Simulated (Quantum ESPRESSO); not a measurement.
## Collinear magnetic orders of NaGdS2 with Quantum ESPRESSO: run 2, typed as antiferro q=(0,0,1/2) +−

Quantum ESPRESSO 7.5; PBE with U = 6 eV on Gd f (atomic projectors); plane waves with SSSP 1.3 efficiency PBE potentials, no spin-orbit coupling.

The cell is doubled to 8 atoms to hold this order. The wavevector q is in fractions of the reciprocal vectors of the crystal's primitive cell, as the cells of these inputs are built from it; moments change sign between cells as cos(2π q·R).

File pw.in:

```
&CONTROL
  calculation = 'scf'
  prefix = 'pwscf'
  outdir = './tmp'
  pseudo_dir = './pseudo'
  disk_io = 'nowf'
/
&SYSTEM
  ibrav = 0
  nat = 8
  ntyp = 4
  ecutwfc = 50
  ecutrho = 400
  nbnd = 51
  occupations = 'smearing'
  smearing = 'fd'
  degauss = 0.00999582
  nspin = 2
  starting_magnetization(1) = 0
  starting_magnetization(2) = 0.3889
  starting_magnetization(3) = -0.3889
  starting_magnetization(4) = 0
/
&ELECTRONS
  conv_thr = 1.6d-08
  electron_maxstep = 150
  mixing_beta = 0.7
/
ATOMIC_SPECIES
Na     22.9898 na_pbe_v1.5.uspp.F.UPF
Gd1   157.2500 Gd.paw.z_18.atompaw.wentzcovitch.v1.2.upf
Gd2   157.2500 Gd.paw.z_18.atompaw.wentzcovitch.v1.2.upf
S      32.0600 s_pbe_v1.4.uspp.F.UPF
CELL_PARAMETERS bohr
   3.7924913595    2.1895959072   12.5213253018
  -3.7924913595    2.1895959072   12.5213253018
   0.0000000000   -8.7583836294   25.0426506035
ATOMIC_POSITIONS crystal
Na      0.0000000000    0.0000000000    0.0000000000
Na      0.0000000000    0.0000000000    0.5000000000
Gd1     0.5000000000    0.5000000000    0.2500000000
Gd2     0.5000000000    0.5000000000    0.7500000000
S       0.2433200000    0.2433200000    0.1216600000
S       0.2433200000    0.2433200000    0.6216600000
S       0.7566800000    0.7566800000    0.3783400000
S       0.7566800000    0.7566800000    0.8783400000
K_POINTS automatic
6 6 3 0 0 0
HUBBARD {atomic}
U Gd1-4f 6.0000
U Gd2-4f 6.0000
```

Command:

```console
$ OMP_NUM_THREADS=1 mpirun -n 4 pw.x -nk 4 -in pw.in > pw.out
```

**Question.** What does this run give for the spin moment in the atom's sphere?

By Hund's rule a half-filled 4f shell holds seven parallel spins, so Gd carries about 7 μB. Opposed moments of equal size cancel, so the cell has no net moment. Symmetry leaves 3 kinds of site among the 8 atoms, and equivalent atoms carry values of equal size.

Spin density in the ac plane at fractional y = 0.000, with atoms of Na within 0.2 Å of it.

Valence density in the ac plane at fractional y = 0.000, with atoms of Na within 0.2 Å of it. It is the smooth field of the valence electrons, not physical close to the nuclei.

Spin moment in the atom's sphere by atom:

```tsv
atom	spin moment in the atom's sphere (μB)
Na1	0.00
Na2	0.00
Gd3	6.99
Gd4	-6.99
S5	-0.01
S6	0.01
S7	-0.01
S8	0.01
```

Read from the output:

- magnetization: 0 μB
- absolute magnetization: 14.31 μB
- final state: antiferromagnetic

Values in units of 1e-3 e/Å³, 13 rows by 16 columns, each cell a mean:
```
-0.1  0.1  0.1  0.3  0.6  0.8  0.6 -0.2 -1.1 -1.4 -1.3 -1.0 -0.7 -0.5 -0.2 -0.1
-0.4 -0.3 -0.2 -0.1  0.1  0.5  1.2  2.2  2.4  1.1 -1.0 -2.2 -2.4 -1.9 -1.2 -0.7
-1.4 -0.6 -0.4 -0.5 -0.5 -0.2  0.1  0.4  0.9  1.9  2.7  2.3  0.5 -1.5 -2.5 -2.3
-2.5 -2.3 -1.0  0.9  1.8  1.4  0.8  0.4  0.2  0.0 -0.2 -0.3 -0.1  0.1 -0.6 -1.8
-1.0 -1.6 -2.3 -2.4 -1.4  0.6  2.6  3.1  2.1  1.0  0.4  0.0 -0.2 -0.4 -0.5 -0.6
-0.2 -0.4 -0.7 -1.1 -1.6 -2.0 -1.9 -1.1  0.3  1.1  1.1  0.6  0.3  0.0  0.0 -0.1
-0.1 -0.1 -0.2 -0.4 -0.5 -0.5 -0.3  0.0  0.2  0.3  0.5  0.6  0.5  0.3  0.1  0.2
 0.2  0.1  0.0 -0.1 -0.4 -0.9 -1.4 -1.2  0.0  1.5  2.2  2.0  1.5  1.0  0.6  0.3
 0.8  0.5  0.5  0.4  0.1 -0.1 -0.5 -1.3 -2.6 -3.2 -2.3 -0.1  1.8  2.5  2.2  1.4
 2.3  1.3  0.0 -0.4  0.0  0.2  0.0 -0.1 -0.2 -0.3 -0.6 -1.1 -1.2 -0.1  1.6  2.5
 1.8  2.5  2.3  0.9 -1.3 -2.8 -2.8 -1.8 -0.8 -0.3  0.0  0.3  0.5  0.5  0.5  0.9
 0.5  0.8  1.4  2.0  2.4  2.0  0.6 -1.3 -2.2 -1.7 -0.9 -0.3  0.0  0.1  0.2  0.3
 0.2  0.1  0.3  0.5  0.7  0.9  1.1  1.0  0.6 -0.1 -0.6 -0.6 -0.4 -0.1 -0.1 -0.1
```
Columns run along a (7.0 Å), rows up along c (14.0 Å). Atoms in or near the plane, at fractional coordinates: Na at (0.00, 0.00), Na at (0.00, 0.50).

Ten steps, logarithmic in the rise over the least value, from '0' (0 e/Å³) to '9' (22 e/Å³), each cell a mean:
```
99620000000000000016
25531000111100000000
00111000122221000000
00000000012232210000
00110000000123321000
00112110000012222100
00112222100000111110
00001233210000000100
00000122321100000000
00000001222110002210
20000000011110002576
95100000000000000379
99620000000000000016
25531000111100000000
00111000122221000000
00000000012232210000
00110000000123321000
00112110000012222100
00112222100000111110
00001233210000000100
00000122321100000000
00000001222110002210
20000000011110002576
95100000000000000379
```
Columns run along a (7.0 Å), rows up along c (14.0 Å). Atoms in or near the plane, at fractional coordinates: Na at (0.00, 0.00), Na at (0.00, 0.50).

Measured cost of this study's runs, whether or not they are used above (Quantum ESPRESSO's pw.x, SCF, NaGdS2, cutoff 680.3 eV), all on 4 MPI ranks of Arm Neoverse V1, shared host:

| level | atoms | k-mesh | wall time |
| --- | --- | --- | --- |
| PBE+U, spin-polarised | 4 | 6×6×6 | 2 min |
| PBE+U, spin-polarised | 8 | 6×6×3 | 7.8 min |
| PBE+U | 4 | 6×6×6 | 2.8 min |

[Logs and program files are shortened in this print: banners, set-up blocks, solver, clock and traceback lines can be left out without a mark of their own.]

[Logs are printed without paths, hosts, clocks, repeated set-up lines and the standing remarks that a program may print on its own settings, such as how far it seeks lower states.]

[Hosts, paths, dates, database ids (printed as entryN), source tags and the programs' standing remarks are cut or masked in the printed files.]

[Where a cell is said to come from a database of computed structures, the database is the Materials Project.]
